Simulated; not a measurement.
# ZnS (F-43m): the host for defect calculations, part 2 of 2

Before any defect goes in: ZnS (F-43m) at rest, and how it screens a charge.

Plane-wave PAW DFT, r2SCAN; relaxation of the host's cell and atoms; PAW set soft_1 (the session's first sound run).

So far, mean electronic dielectric tensor: step 3 (dielectric tensors of the host) 6.09.

## (5) Defect free supercell at the zone centre

Level of this step: plane-wave PAW DFT, r2SCAN; single point of the defect-free host, a test of the k-point sampling; PAW set soft_1.

The supercell is run at the zone centre, to see how far that sampling misses the dense mesh.

System of this step: ZnS (F-43m). The cell holds 54 atoms: 27 Zn and 27 S. Cell: a = 11.435 Å, b = 11.435 Å, c = 11.435 Å, α = 60.0°, β = 60.0°, γ = 60.0°.

Input file pristine.sampling_gamma/input.yaml:

```yaml
crystal:
  lattice:
    - [0.0, 8.0854837747, 8.0854837747]
    - [8.0854837747, 0.0, 8.0854837747]
    - [8.0854837747, 8.0854837747, 0.0]
  atoms:
    - { symbol: Zn, position: [0.0, 0.0, 0.0] }
    - { symbol: S, position: [0.25, 0.25, 0.25] }
    - { symbol: Zn, position: [0.0, 0.0, 0.3333333333] }
    - { symbol: S, position: [0.25, 0.25, 0.5833333333] }
    - { symbol: Zn, position: [0.0, 0.0, 0.6666666667] }
    - { symbol: S, position: [0.25, 0.25, 0.9166666667] }
    - { symbol: Zn, position: [0.0, 0.3333333333, 0.0] }
    - { symbol: S, position: [0.25, 0.5833333333, 0.25] }
    - { symbol: Zn, position: [0.0, 0.3333333333, 0.3333333333] }
    - { symbol: S, position: [0.25, 0.5833333333, 0.5833333333] }
    - { symbol: Zn, position: [0.0, 0.3333333333, 0.6666666667] }
    - { symbol: S, position: [0.25, 0.5833333333, 0.9166666667] }
    - { symbol: Zn, position: [0.0, 0.6666666667, 0.0] }
    - { symbol: S, position: [0.25, 0.9166666667, 0.25] }
    - { symbol: Zn, position: [0.0, 0.6666666667, 0.3333333333] }
    - { symbol: S, position: [0.25, 0.9166666667, 0.5833333333] }
    - { symbol: Zn, position: [0.0, 0.6666666667, 0.6666666667] }
    - { symbol: S, position: [0.25, 0.9166666667, 0.9166666667] }
    - { symbol: Zn, position: [0.3333333333, 0.0, 0.0] }
    - { symbol: S, position: [0.5833333333, 0.25, 0.25] }
    - { symbol: Zn, position: [0.3333333333, 0.0, 0.3333333333] }
    - { symbol: S, position: [0.5833333333, 0.25, 0.5833333333] }
    - { symbol: Zn, position: [0.3333333333, 0.0, 0.6666666667] }
    - { symbol: S, position: [0.5833333333, 0.25, 0.9166666667] }
    - { symbol: Zn, position: [0.3333333333, 0.3333333333, 0.0] }
    - { symbol: S, position: [0.5833333333, 0.5833333333, 0.25] }
    - { symbol: Zn, position: [0.3333333333, 0.3333333333, 0.3333333333] }
    - { symbol: S, position: [0.5833333333, 0.5833333333, 0.5833333333] }
    - { symbol: Zn, position: [0.3333333333, 0.3333333333, 0.6666666667] }
    - { symbol: S, position: [0.5833333333, 0.5833333333, 0.9166666667] }
    - { symbol: Zn, position: [0.3333333333, 0.6666666667, 0.0] }
    - { symbol: S, position: [0.5833333333, 0.9166666667, 0.25] }
    - { symbol: Zn, position: [0.3333333333, 0.6666666667, 0.3333333333] }
    - { symbol: S, position: [0.5833333333, 0.9166666667, 0.5833333333] }
    - { symbol: Zn, position: [0.3333333333, 0.6666666667, 0.6666666667] }
    - { symbol: S, position: [0.5833333333, 0.9166666667, 0.9166666667] }
    - { symbol: Zn, position: [0.6666666667, 0.0, 0.0] }
    - { symbol: S, position: [0.9166666667, 0.25, 0.25] }
    - { symbol: Zn, position: [0.6666666667, 0.0, 0.3333333333] }
    - { symbol: S, position: [0.9166666667, 0.25, 0.5833333333] }
    - { symbol: Zn, position: [0.6666666667, 0.0, 0.6666666667] }
    - { symbol: S, position: [0.9166666667, 0.25, 0.9166666667] }
    - { symbol: Zn, position: [0.6666666667, 0.3333333333, 0.0] }
    - { symbol: S, position: [0.9166666667, 0.5833333333, 0.25] }
    - { symbol: Zn, position: [0.6666666667, 0.3333333333, 0.3333333333] }
    - { symbol: S, position: [0.9166666667, 0.5833333333, 0.5833333333] }
    - { symbol: Zn, position: [0.6666666667, 0.3333333333, 0.6666666667] }
    - { symbol: S, position: [0.9166666667, 0.5833333333, 0.9166666667] }
    - { symbol: Zn, position: [0.6666666667, 0.6666666667, 0.0] }
    - { symbol: S, position: [0.9166666667, 0.9166666667, 0.25] }
    - { symbol: Zn, position: [0.6666666667, 0.6666666667, 0.3333333333] }
    - { symbol: S, position: [0.9166666667, 0.9166666667, 0.5833333333] }
    - { symbol: Zn, position: [0.6666666667, 0.6666666667, 0.6666666667] }
    - { symbol: S, position: [0.9166666667, 0.9166666667, 0.9166666667] }
basis:
  ecutwfc: 500
  xc_grid: 2
hamiltonian:
  xc: r2scan
  pseudopotentials: { kind: paw, paw: { folder: soft_1 } }
kpoints:
  mp_grid: { grid: [1, 1, 1] }
scf:
  occupations: { method: fermi_dirac, width: 0.01 }
  max_iter: 100
  lower_state_search: "off"
checkpoint:
  write: "../pristine.sampling_gamma.run"
  compress: false
  write_wavefunctions: false
  write_every: 100000
```

Command:

```console
$ dft run input.yaml --threads 32 --pin off --max-ram 84787MiB --backend cuda --events-out ev --progress --plain --runs-dir out --max-vram 78GiB
```

Numbers of over 12 decimals in the logs are rounded to 6 here.

What it wrote:

```text
[...]
GPU FFT provider: cuFFT
GPU libraries: cuBLAS 13.8.1, cuFFT 12.4.0, cuSOLVER 12.3.2
[...]
Crystal: 54 atoms, lattice volume = 1057.178 Å³
Basis set: ecut = 500 eV, 26813 PW (Γ), exchange–correlation on 180×180×180 points (8 copies of the dense FFT grid, shifted against one another)
Bands: 297, of which v1, the nominal top of the filled ones, is band 243 counted from 1 (242 counted from 0)
Symmetry: 648 space group operations
[...]
k-points: 1
[...]
GPU buffer pool allocated for 729000 grid points (all kernels)
[...]
SCF iter   1: F=-114292.202503 eV  HF=-114299.327219 eV  |Δ(HF+E_count)|=         —  Δρ=5.45e-2  dr2=1.76e1  dr2_τ=4.86e-1  Hψ=1357
[...]
SCF iter   3: F=-114297.169093 eV  HF=-114297.703985 eV  |Δ(HF+E_count)|=   2.01e-1  Δρ=1.35e-2  dr2=1.29e0  dr2_τ=1.42e-2  Hψ=481
automatic band count: iteration 3 solves 281 bands in place of 297: the levels show a gap, and the empty bands left out lie too high to hold charge; the band table lists the bands solved (type scf.n_extra_bands for more)
SCF iter   4: F=-114297.628786 eV  HF=-114297.614221 eV  |Δ(HF+E_count)|=   8.98e-2  Δρ=3.78e-3  dr2=9.48e-2  dr2_τ=1.24e-3  Hψ=553
[...]
SCF iter   9: F=-114297.642042 eV  HF=-114297.642042 eV  |Δ(HF+E_count)|=   2.75e-7  Δρ=1.79e-6  dr2=3.40e-8  dr2_τ=2.26e-9  Hψ=993
SCF 1 converged in 9 iterations: F = -114297.642042 eV  dr2 = 3.40e-8
[...]
SCF converged after 9 iterations
Free energy (F): -114297.642042 eV
[...]
Internal energy: -114297.642042 eV  (E = F + TS)
E sigma→0 (E₀):  -114297.642042 eV
Fermi energy:    7.005240 eV
[...]
```

The job ended after 1.3 s (1 × NVIDIA GB200 with 32 threads of Arm Neoverse V2, shared host; peak memory 1.2 GiB; 3.1 s of CPU time).

## (6) Defect free supercell at the quarter point

The supercell is run at one point off the zone centre, to see how far that sampling misses the dense mesh.

pristine.sampling_quarter/input.yaml, as its differences from pristine.sampling_gamma/input.yaml of step 5:

```diff
@@ -67,3 +67,3 @@
 kpoints:
-  mp_grid: { grid: [1, 1, 1] }
+  mp_grid: { grid: [1, 1, 1], shift: [0.25, 0.25, 0.25] }
 scf:
@@ -73,3 +73,3 @@
 checkpoint:
-  write: "../pristine.sampling_gamma.run"
+  write: "../pristine.sampling_quarter.run"
   compress: false
```

What it wrote:

```text
[...]
GPU FFT provider: cuFFT
GPU libraries: cuBLAS 13.8.1, cuFFT 12.4.0, cuSOLVER 12.3.2
[...]
Crystal: 54 atoms, lattice volume = 1057.178 Å³
Basis set: ecut = 500 eV, 26813 PW (Γ), exchange–correlation on 180×180×180 points (8 copies of the dense FFT grid, shifted against one another)
Bands: 297, of which v1, the nominal top of the filled ones, is band 243 counted from 1 (242 counted from 0)
Symmetry: 162 space group operations
k-points: 1
[...]
GPU buffer pool allocated for 729000 grid points (all kernels)
[...]
SCF iter   1: F=-114295.269823 eV  HF=-114302.058301 eV  |Δ(HF+E_count)|=         —  Δρ=5.38e-2  dr2=1.66e1  dr2_τ=4.26e-1  Hψ=1334
[...]
SCF iter   9: F=-114300.542505 eV  HF=-114300.542505 eV  |Δ(HF+E_count)|=   2.96e-7  Δρ=3.06e-6  dr2=6.81e-8  dr2_τ=3.60e-9  Hψ=977
SCF 1 converged in 9 iterations: F = -114300.542505 eV  dr2 = 6.81e-8
[...]
SCF converged after 9 iterations
Free energy (F): -114300.542505 eV
[...]
Internal energy: -114300.542505 eV  (E = F + TS)
E sigma→0 (E₀):  -114300.542505 eV
Fermi energy:    7.155535 eV
[...]
```

Elapsed: 1.8 s, on 1 × NVIDIA GB200 with 32 threads; peak memory 1.5 GiB; 3.6 s of CPU time.

## (7) Outcome

| Property | Result |
| --- | --- |
| primitive cell vectors, lengths | 3.812, 3.812, 3.812 Å |
| electronic dielectric constant | 6.09 |
| static dielectric constant | 9.21 |
| gap on the k-mesh of the response run (PBEsol) | 2.00 eV |
| energy an atom at the zone centre alone less that on the dense mesh | 0.103 eV |
| energy an atom at one point at (¼, ¼, ¼) less that on the dense mesh | 0.049 eV |

The k-mesh can miss the band edges, so this gap is an upper bound at this level. All at zero temperature.

[Logs are printed without paths, hosts, clocks, repeated set-up lines and the standing remarks that a program may print on its own settings, such as how far it seeks lower states.]

[Hosts, paths, dates, database ids (printed as entryN), source tags and the programs' standing remarks are cut or masked in the printed files.]

[Runs of the host that timed out are not shown.]

[For some hosts the program warned that the k-mesh of the response run may be too coarse for force constants and the static dielectric constant; such warnings are not always shown.]

[The program warned that the k-mesh of a response run behind this text may be too coarse: force constants, and the static dielectric constant and all else formed from them, are not shown converged.]
